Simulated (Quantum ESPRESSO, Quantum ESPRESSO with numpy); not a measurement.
**Band extrema and thermoelectric coefficients of CdSe**

Aim: where do the bands of CdSe have their extrema, how heavy are electrons and holes, and what Seebeck coefficient follows?

Calculated with Quantum ESPRESSO 7.5; DFT LDA, scalar-relativistic, plane waves, GBRV ultrasoft pseudopotentials.

This is a report of a sequence of runs, with most program output left out.

## 1. The starting structure

It takes space group F-43m (No. 216, cubic). The conventional cell has a = 6.141 Å, b = 6.141 Å, c = 6.141 Å, α = 90.00°, β = 90.00°, γ = 90.00°. Nearest to Cd lie 4 Se at 2.66 Å. Se has 4 Cd at 2.66 Å nearest. Farther neighbours and most contacts between anions are not listed.

## 2. A first look on a coarse mesh

A coarse mesh with broad smearing shows cheaply whether there is a gap and how far the cell is from rest. The later settings follow from it.

Input file probe.in:

```
&CONTROL
  calculation = 'scf'
  prefix      = 'x'
  outdir      = './tmp'
  pseudo_dir  = './pseudo'
  tprnfor     = .true.
  tstress     = .true.
  verbosity   = 'high'
/
&SYSTEM
  ibrav       = 0
  nat         = 2
  ntyp        = 2
  ecutwfc     = 40.0
  ecutrho     = 240.0
  occupations = 'smearing'
  smearing    = 'gaussian'
  degauss     = 0.01
/
&ELECTRONS
  conv_thr         = 1.0d-07
  mixing_beta      = 0.7
  electron_maxstep = 100
/
ATOMIC_SPECIES
 Cd    112.4140  Cd.upf
 Se     78.9710  Se.upf
CELL_PARAMETERS angstrom
     0.000000000    3.070271000    3.070271000
     3.070271000    0.000000000    3.070271000
     3.070271000    3.070271000    0.000000000
ATOMIC_POSITIONS crystal
 Cd     0.000000000   0.000000000   0.000000000
 Se     0.750000000   0.750000000   0.750000000
K_POINTS automatic
 6 6 6 0 0 0
```

Started as:

```
> OMP_NUM_THREADS=1 mpirun -n 4 pw.x -nk 4 -in probe.in > probe.out
```

It took 3.5 s on 4 MPI ranks of Arm Neoverse V1, shared host; peak memory 0.08 GiB.

This step gave:

```
free energy                  : -2146.7548 eV
energy per atom              : -1073.3772 eV
volume per atom              : 28.94 Å³
pressure                     : -3.198 GPa
gap on the ground-state mesh : 0.2423 eV
```

The cell starts stretched (-3.2 GPa), and the mesh shows a gap of 0.24 eV.

## 3. Relaxing the structure

Gaps and masses hang on the geometry, which is therefore relaxed at this level first.

Input file relax.in:

```
&CONTROL
  calculation   = 'vc-relax'
  prefix        = 'x'
  outdir        = './tmp'
  pseudo_dir    = './pseudo'
  tprnfor       = .true.
  tstress       = .true.
  forc_conv_thr = 2.0d-05
  etot_conv_thr = 1.0d-07
  nstep         = 40
/
&SYSTEM
  ibrav       = 0
  nat         = 2
  ntyp        = 2
  ecutwfc     = 40.0
  ecutrho     = 240.0
  occupations = 'smearing'
  smearing    = 'gaussian'
  degauss     = 0.002
/
&ELECTRONS
  conv_thr         = 1.0d-11
  mixing_beta      = 0.7
  electron_maxstep = 100
/
&IONS
/
&CELL
  press_conv_thr = 0.1
/
ATOMIC_SPECIES
 Cd    112.4140  Cd.upf
 Se     78.9710  Se.upf
CELL_PARAMETERS angstrom
     0.000000000    3.070271000    3.070271000
     3.070271000    0.000000000    3.070271000
     3.070271000    3.070271000    0.000000000
ATOMIC_POSITIONS crystal
 Cd     0.000000000   0.000000000   0.000000000
 Se     0.750000000   0.750000000   0.750000000
K_POINTS automatic
 10 10 10 0 0 0
```

Started as:

```
> OMP_NUM_THREADS=1 mpirun -n 4 pw.x -nk 4 -in relax.in > relax.out
```

Elapsed: 46 s, on 4 MPI ranks; peak memory 0.08 GiB; 3.1 min of CPU time.

Relaxation path:

```csv
step,energy less that of the first step (eV),largest force (eV/Å),volume (Å³)
1,0.0000,0.0000,57.88
2,-0.0170,0.0000,56.93
3,-0.0330,0.0000,55.52
4,-0.0369,0.0000,54.32
5,-0.0369,0.0000,54.41
6,-0.0369,0.0000,54.41
7,-0.0339,0.0000,54.41
```

```csv
"conventional cell, symmetrised",before,after,change
a (Å),6.141,6.015,-2.0 %
b (Å),6.141,6.015,-2.0 %
c (Å),6.141,6.015,-2.0 %
volume (Å³/atom),28.94,27.20,-6.0 %
```

The relaxed structure:

```cif
data_structure
_symmetry_space_group_name_H-M 'P 1'
_symmetry_Int_Tables_number 1
_cell_length_a 4.2533
_cell_length_b 4.2533
_cell_length_c 4.2533
_cell_angle_alpha 60.000
_cell_angle_beta 60.000
_cell_angle_gamma 60.000
_cell_volume 54.41
loop_
_atom_site_label
_atom_site_type_symbol
_atom_site_fract_x
_atom_site_fract_y
_atom_site_fract_z
_atom_site_occupancy
Cd1 Cd 0.00000 0.00000 0.00000 1
Se2 Se 0.75000 0.75000 0.75000 1
```

Numbers from this step:

- free energy: -2146.7945 eV
- energy per atom: -1073.3972 eV
- volume per atom: 27.20 Å³
- pressure: -0.1400 GPa
- gap on the ground-state mesh: 0.3647 eV

The cell shrank by 6.0 % in volume.

## 4. Ground state

The self-consistent density of the unstrained cell, on which its band runs build.

Input file scf.in:

```
&CONTROL
  calculation = 'scf'
  prefix      = 'x'
  outdir      = './tmp'
  pseudo_dir  = './pseudo'
  tprnfor     = .true.
  tstress     = .true.
/
&SYSTEM
  ibrav       = 0
  nat         = 2
  ntyp        = 2
  ecutwfc     = 40.0
  ecutrho     = 240.0
  occupations = 'smearing'
  smearing    = 'gaussian'
  degauss     = 0.002
/
&ELECTRONS
  conv_thr         = 1.0d-12
  mixing_beta      = 0.7
  electron_maxstep = 100
/
ATOMIC_SPECIES
 Cd    112.4140  Cd.upf
 Se     78.9710  Se.upf
CELL_PARAMETERS angstrom
     0.000000000    3.007511480    3.007511480
     3.007511480    0.000000000    3.007511480
     3.007511480    3.007511480    0.000000000
ATOMIC_POSITIONS crystal
 Cd     0.000000000   0.000000000   0.000000000
 Se     0.750000000   0.750000000   0.750000000
K_POINTS automatic
 10 10 10 0 0 0
```

Started as:

```
> OMP_NUM_THREADS=1 mpirun -n 4 pw.x -nk 4 -in scf.in > scf.out
```

Run time: 11 s. Hardware: 4 MPI ranks; peak memory 0.09 GiB.

At this level the gap is 0.36 eV on the k-mesh of the self-consistent run, which can miss the band edges.

## 5. Band mesh and path

A mesh of 20×20×20 points at fixed density shows where the extrema lie and feeds the interpolation.

nscf.in, as its differences from scf.in of step 4:

```diff
@@ -1,3 +1,4 @@
 &CONTROL
-  calculation = 'scf'
+  verbosity = 'high'
+  calculation = 'nscf'
   prefix      = 'x'
@@ -5,6 +6,5 @@
   pseudo_dir  = './pseudo'
-  tprnfor     = .true.
-  tstress     = .true.
 /
 &SYSTEM
+  nbnd = 17
   ibrav       = 0
@@ -19,2 +19,4 @@
 &ELECTRONS
+  diago_full_acc = .true.
+  diago_thr_init = 1.0d-9
   conv_thr         = 1.0d-12
@@ -34,2 +36,2 @@
 K_POINTS automatic
- 10 10 10 0 0 0
+ 20 20 20 0 0 0
```

Started as:

```
> OMP_NUM_THREADS=1 mpirun -n 4 pw.x -nk 4 -in nscf.in > nscf.out
```

Elapsed: 46 s, on 4 MPI ranks; peak memory 0.09 GiB.

This step gave:

| Quantity | Value |
| --- | --- |
| gap on the band mesh | 0.3646 eV |

## 6. Bands along a path

Eigenvalues along a path through the zone show the dispersion between the points of the mesh.

A path through the symmetry points, for the eye.

bands.in, as its differences from nscf.in of step 5:

```diff
@@ -2,3 +2,3 @@
   verbosity = 'high'
-  calculation = 'nscf'
+  calculation = 'bands'
   prefix      = 'x'
@@ -35,3 +35,12 @@
  Se     0.750000000   0.750000000   0.750000000
-K_POINTS automatic
- 20 20 20 0 0 0
+K_POINTS crystal
+ 50
+   0.000000000  0.000000000  0.000000000 1
+  -0.062500000 -0.062500000  0.000000000 1
+  -0.125000000 -0.125000000  0.000000000 1
+  -0.187500000 -0.187500000  0.000000000 1
+  -0.250000000 -0.250000000  0.000000000 1
+  -0.312500000 -0.312500000  0.000000000 1
+  -0.375000000 -0.375000000  0.000000000 1
+  -0.437500000 -0.437500000  0.000000000 1
+      [... 42 more points cut here ...]
```

Started as:

```
> OMP_NUM_THREADS=1 mpirun -n 4 pw.x -nk 4 -in bands.in > bands.out
```

Elapsed: 9.6 s, on 4 MPI ranks; peak memory 0.09 GiB; 38 s of CPU time.

Electronic bands along the path, in eV, zero at the Fermi or highest occupied level of the dense run; v1 is the highest filled band, c1 the lowest empty one:

```csv
point,v3,v2,v1,c1,c2
Γ,-0.19,-0.19,-0.19,0.17,5.58
halfway,-2.92,-1.33,-1.33,2.96,3.82
X,-4.54,-2.22,-2.22,2.68,3.43
halfway,-4.52,-2.52,-2.12,2.97,3.82
U,-4.49,-2.94,-1.85,3.32,4.88
jump to K,-4.49,-2.94,-1.85,3.32,4.88
halfway,-3.33,-1.73,-0.66,2.85,5.34
Γ,-0.19,-0.19,-0.19,0.17,5.58
halfway,-3.05,-0.64,-0.64,1.92,5.62
L,-4.91,-1.02,-1.02,1.99,6.14
halfway,-4.63,-2.35,-1.54,3.56,5.08
W,-4.46,-2.63,-2.61,4.83,4.87
halfway,-4.50,-2.44,-2.42,3.45,4.02
X,-4.54,-2.22,-2.22,2.68,3.43
```

On this path the gap is direct, 0.36 eV, with the valence top at Γ and the conduction bottom at Γ.

## 7. Curvature at the band edges

Central differences along 13 directions give the curvature at each extremum. Two step lengths are used, which the caption names.

Changes to bands.in since step 6:

```diff
@@ -36,11 +36,11 @@
 K_POINTS crystal
- 50
+ 106
    0.000000000  0.000000000  0.000000000 1
-  -0.062500000 -0.062500000  0.000000000 1
-  -0.125000000 -0.125000000  0.000000000 1
-  -0.187500000 -0.187500000  0.000000000 1
-  -0.250000000 -0.250000000  0.000000000 1
-  -0.312500000 -0.312500000  0.000000000 1
-  -0.375000000 -0.375000000  0.000000000 1
-  -0.437500000 -0.437500000  0.000000000 1
-      [... 42 more points cut here ...]
+   0.000000000  0.003829283  0.003829283 1
+   0.003829283  0.000000000  0.003829283 1
+   0.003829283  0.003829283  0.000000000 1
+   0.002707712  0.002707712  0.005415423 1
+  -0.002707712  0.002707712  0.000000000 1
+   0.002707712  0.005415423  0.002707712 1
+  -0.002707712  0.000000000  0.002707712 1
+      [... 98 more points cut here ...]
```

Run time: 18 s. Hardware: 4 MPI ranks; peak memory 0.09 GiB.

Numbers from this step:

- gap: 0.3646 eV
- least direct gap at the extrema: 0.3646 eV

Principal masses from central differences at 0.008 and 0.03 1/Å; none where several bands meet, where no mass tensor could be fitted or where the gap at the point is too small for a parabola; 0.04 and 0.08 1/Å away from Γ, extrapolated to zero step, since the plane-wave count jumps with k. Band extrema:

```csv
band,point,k1,k2,k3,valleys in the zone,degeneracy,E - E_VBM (eV),direct gap there (eV),m1 (m_e),m2 (m_e),m3 (m_e),DOS mass of one valley (m_e),conductivity mass (m_e),non-parabolicity (1/eV)
conduction,Γ,0,0,0,1,1,0.3646,0.3646,0.0367,0.0367,0.0367,0.0367,0.0367,2.5
valence,Γ,0,0,0,1,3,0,0.3646,-,-,-,-,-,-
```

Cartesian directions of the cell. Directional masses, by row:

```csv
band,point,branch from the edge,offset from the edge (eV),m along 100 (m_e),m along 010 (m_e),m along 001 (m_e),m along 110 (m_e),m along 101 (m_e),m along 011 (m_e),m along 111 (m_e)
conduction,Γ,1,0,0.0367,0.0367,0.0367,0.0368,0.0368,0.0368,0.0368
valence,Γ,1,0,0.58,0.58,0.58,2.72,2.72,2.72,1.26
valence,Γ,2,0,0.58,0.58,0.58,0.582,0.582,0.582,1.26
valence,Γ,3,0,0.0372,0.0372,0.0372,0.0355,0.0355,0.0355,0.035
```

Band alignment, in eV, zero at the valence-band maximum:

```csv
,energy (eV)
conduction Γ,0.36
valence Γ,0.00
valence Γ,0.00
valence Γ,0.00
```

The refined gap is 0.365 eV, within a few meV of the value on the ground-state mesh. The valence top is threefold here, which spin–orbit coupling would split.

## 8. Boltzmann transport at constant relaxation time

The bands are interpolated by star functions and summed on a fine mesh. With rigid bands and one relaxation time τ, the Seebeck coefficient is free of τ and the conductivities scale with it.

This step: DFT LDA, scalar-relativistic, plane waves, GBRV ultrasoft pseudopotentials (Quantum ESPRESSO with numpy post-processing).

This step gave:

```yaml
hole_density_of_states_mass_at_300_k: 1.79 m_e, all valleys
electron_density_of_states_mass_at_300_k: 0.0543 m_e, all valleys; rough where light
gap_used: 0.3646 eV
```

Rigid bands, constant relaxation time; rows that the mesh does not resolve are left out; x, y and z agree. Transport, by row:

```csv
T (K),"doping (cm^-3, + holes)",mu - E_VBM (eV),S x (uV/K),sigma/tau x (1/(Ω m s)),kappa_e/tau x (W/(m K s)),S² sigma/tau x (W/(m K² s)),"R_H, B along z (cm³/C)",Lorenz number (1e-8 V²/K²),conductivity mass (m_e),minority/majority carriers,mean S with tau ~ 1/DOS (uV/K)
300,-3.00e20,1.416,-12.5,2.96e19,2.16e14,4.61e9,-0.0198,2.43,0.286,3.20e-25,2.4
300,-1.00e20,1.067,-17.5,1.45e19,1.07e14,4.41e9,-0.0616,2.46,0.195,7.20e-19,3.4
300,-3.00e19,0.7916,-24.6,6.81e18,4.99e13,4.12e9,-0.21,2.44,0.124,1.00e-13,-0.6
300,1.00e17,0.1654,752.2,4.28e15,7.95e10,2.42e9,70.6,6.19,0.659,0.0014,-407.1
300,1.00e18,0.1058,580.7,4.21e16,2.33e11,1.42e10,8.49,1.84,0.67,1.40e-5,493.4
300,3.00e18,0.0771,486.4,1.26e17,6.83e11,2.99e10,2.83,1.8,0.669,1.60e-6,434.1
300,1.00e19,0.045,383.3,4.22e17,2.28e12,6.20e10,0.843,1.8,0.668,1.40e-7,336.1
300,3.00e19,0.0139,290.3,1.27e18,6.92e12,1.07e11,0.276,1.81,0.664,1.40e-8,246.5
300,1.00e20,-0.0266,191.7,4.29e18,2.40e13,1.58e11,0.0794,1.87,0.657,8.50e-10,155.3
300,3.00e20,-0.0803,111.8,1.28e19,7.91e13,1.60e11,0.0251,2.06,0.659,3.50e-11,82.3
300,1.00e21,-0.1884,54.7,4.04e19,2.80e14,1.21e11,0.00671,2.31,0.698,1.60e-13,33.4
600,-3.00e20,1.41,-24.9,2.94e19,4.26e14,1.82e10,-0.0199,2.42,0.288,8.60e-13,4.2
600,-1.00e20,1.058,-34.7,1.44e19,2.10e14,1.73e10,-0.0623,2.44,0.196,2.30e-9,5.4
600,-3.00e19,0.7796,-49.6,6.66e18,9.44e13,1.64e10,-0.213,2.36,0.127,1.70e-6,-3.3
600,-1.00e19,0.5982,-81.3,3.06e18,4.03e13,2.02e10,-0.644,2.2,0.0922,1.70e-4,-15.3
600,-1.00e18,0.3866,-203.3,4.48e17,7.98e12,1.85e10,-5.72,2.97,-,0.092,-165.7
600,-1.00e17,0.3269,-214,1.89e17,1.04e13,8.67e9,-13,9.16,-,0.76,-243.6
600,1.00e17,0.3123,-188.7,1.55e17,1.21e13,5.52e9,-15,13.1,-,0.77,-264
600,1.00e18,0.262,92.5,1.03e17,1.77e13,8.81e8,-12.7,28.7,-,0.12,-338.8
600,3.00e18,0.2106,421,1.49e17,1.33e13,2.64e10,-0.769,14.9,0.577,0.016,-388.8
600,1.00e19,0.1484,450.6,4.26e17,8.67e12,8.64e10,0.633,3.39,0.663,0.0015,-215.7
600,3.00e19,0.0898,370.7,1.26e18,1.49e13,1.73e11,0.245,1.98,0.672,1.60e-4,161
600,1.00e20,0.0209,270.8,4.18e18,4.63e13,3.06e11,0.0738,1.85,0.675,1.30e-5,212.2
600,3.00e20,-0.0544,183.3,1.24e19,1.43e14,4.17e11,0.0238,1.93,0.681,1.00e-6,141.8
600,1.00e21,-0.1766,103.3,3.97e19,5.07e14,4.24e11,0.0065,2.13,0.71,2.80e-8,68.6
900,-1.00e20,1.044,-52,1.41e19,3.08e14,3.83e10,-0.0635,2.42,0.199,4.90e-6,5.9
900,-3.00e19,0.7596,-75.8,6.40e18,1.33e14,3.67e10,-0.219,2.31,0.132,6.30e-4,-7.8
900,-1.00e19,0.5743,-116.1,2.88e18,6.14e13,3.88e10,-0.647,2.37,0.0998,0.02,-49
900,-3.00e18,0.4539,-148.4,1.33e18,5.10e13,2.93e10,-1.56,4.26,-,0.25,-114.5
900,-1.00e18,0.4117,-141.1,9.70e17,6.04e13,1.93e10,-2.12,6.92,-,0.63,-145.4
900,-1.00e17,0.3933,-127.4,8.48e17,6.71e13,1.38e10,-2.36,8.8,-,0.96,-160
900,1.00e17,0.3893,-123.2,8.24e17,6.88e13,1.25e10,-2.41,9.27,-,0.96,-163.1
900,1.00e18,0.3722,-99.3,7.34e17,7.64e13,7.23e9,-2.57,11.6,-,0.64,-177.3
900,3.00e18,0.3395,-20.6,6.16e17,9.16e13,2.63e8,-2.58,16.5,-,0.3,-205.8
900,1.00e19,0.2687,246.5,6.29e17,9.70e13,3.82e10,-0.895,17.1,-,0.053,-264.6
900,3.00e19,0.1856,376.8,1.30e18,6.46e13,1.84e11,0.102,5.53,0.655,0.0067,-270.9
900,1.00e20,0.0874,317.7,4.07e18,8.09e13,4.11e11,0.0654,2.21,0.693,5.80e-4,7.7
900,3.00e20,-0.0126,231.5,1.20e19,2.10e14,6.45e11,0.0224,1.94,0.703,5.30e-5,152.2
900,1.00e21,-0.1554,143.2,3.88e19,7.14e14,7.96e11,0.00625,2.05,0.727,2.50e-6,97.8
```

Mean of the diagonal. The Seebeck coefficient by p-type doping:

```csv
p-type doping (cm^-3),300 K (μV/K),600 K (μV/K),900 K (μV/K)
1.0e17,752,-189,-123
1.0e18,581,92.5,-99.3
3.0e18,486,421,-20.6
1.0e19,383,451,246
3.0e19,290,371,377
1.0e20,192,271,318
3.0e20,112,183,232
1.0e21,54.7,103,143
```

Table of density of states by energy, zero at the valence-band maximum; read off at these points:

energy (eV), density of states (states/eV/cell) and a bar:
```
    -1.50       1.98 ############################
    -1.44       2.08 ##############################
    -1.40       1.94 ############################
    -1.30       1.92 ############################
    -1.20       1.93 ############################
    -1.10       1.91 ############################
    -1.00       1.95 ############################
    -0.90       1.92 ############################
    -0.80       1.65 ########################
    -0.70       1.28 ##################
    -0.60       1.04 ###############
    -0.50       0.88 #############
    -0.40       0.72 ##########
    -0.30       0.59 ########
    -0.20       0.45 #######
    -0.10       0.30 ####
     0.00       0.03 
     0.10       0.00 
     0.20       0.00 
     0.30       0.00 
     0.40       0.00 
     0.50       0.00 
     0.60       0.01 
     0.70       0.01 
     0.80       0.01 
     0.90       0.01 
     1.00       0.01 
     1.10       0.03 
     1.20       0.02 
     1.30       0.03 
     1.40       0.03 
     1.50       0.05 #
     1.60       0.06 #
     1.70       0.08 #
     1.80       0.09 #
```

The hot, lightly doped rows show conduction by both carriers. Its onset is set by the gap, which a semilocal level does not get right.

Settings: bands on 20×20×20 points, 1607 star functions (5 a point), sums on 120×120×120; no shift of the gap.

The thermal density-of-states mass of electrons, 0.054 mₑ, differs from 0.037 mₑ from the curvature and the valley count: the sum on the mesh is rough for so light a band.

## 9. Summary of results

```json
{
 "gap": "0.365 eV, direct",
 "valence-band maximum": "Γ",
 "conduction-band minimum": "Γ",
 "electron masses (mₑ)": "0.0367, 0.0367, 0.0367",
 "hole masses along [100], from the top branch down (mₑ)": "0.58, 0.58, 0.0372",
 "hole masses along [111], from the top branch down (mₑ)": "1.26, 1.26, 0.035",
 "Seebeck coefficient at 300 K, p-type 1e19 cm⁻³ (x, y, z)": "383, 383, 383 µV/K"
}
```

CdSe has a direct gap of 0.36 eV at this level, from Γ to Γ, with conductivity masses of 0.037 mₑ (from the curvature) for electrons and 0.67 mₑ (thermal average) for holes. The conduction valley is nearly isotropic. It turns non-parabolic quickly (2.5 per eV), so the mass rises with filling. The valence top is 3-fold degenerate, so holes have several branches whose masses depend on direction. Spin–orbit coupling, left out here, would split a branch off, which lowers the hole density of states and the p-type Seebeck coefficient. At 1e20 cm⁻³ and 300 K the power factor over τ is larger for holes, by a factor of 36; equal relaxation times are assumed, which favours heavy bands. At low doping and high temperature, carriers excited across this gap cut the Seebeck coefficient and raise the Lorenz number. In a two-band k·p picture mₑ/m* = 1 + E_P/E_g, which gives a Kane energy of 10 eV: the mass scales with the gap, so a level that opens the gap makes the electrons heavier. Semilocal functionals usually give gaps that are too small, and light masses that are too light along with them. Spin–orbit coupling is left out, which can shift and split bands of the heavier elements.

[Launcher and loader lines and one remark on files are left out of these logs.]

[Logs are printed without paths, hosts, clocks, repeated set-up lines and the standing remarks that a program may print on its own settings, such as how far it seeks lower states.]

[Hosts, paths, dates, database ids (printed as entryN), source tags and the programs' standing remarks are cut or masked in the printed files.]
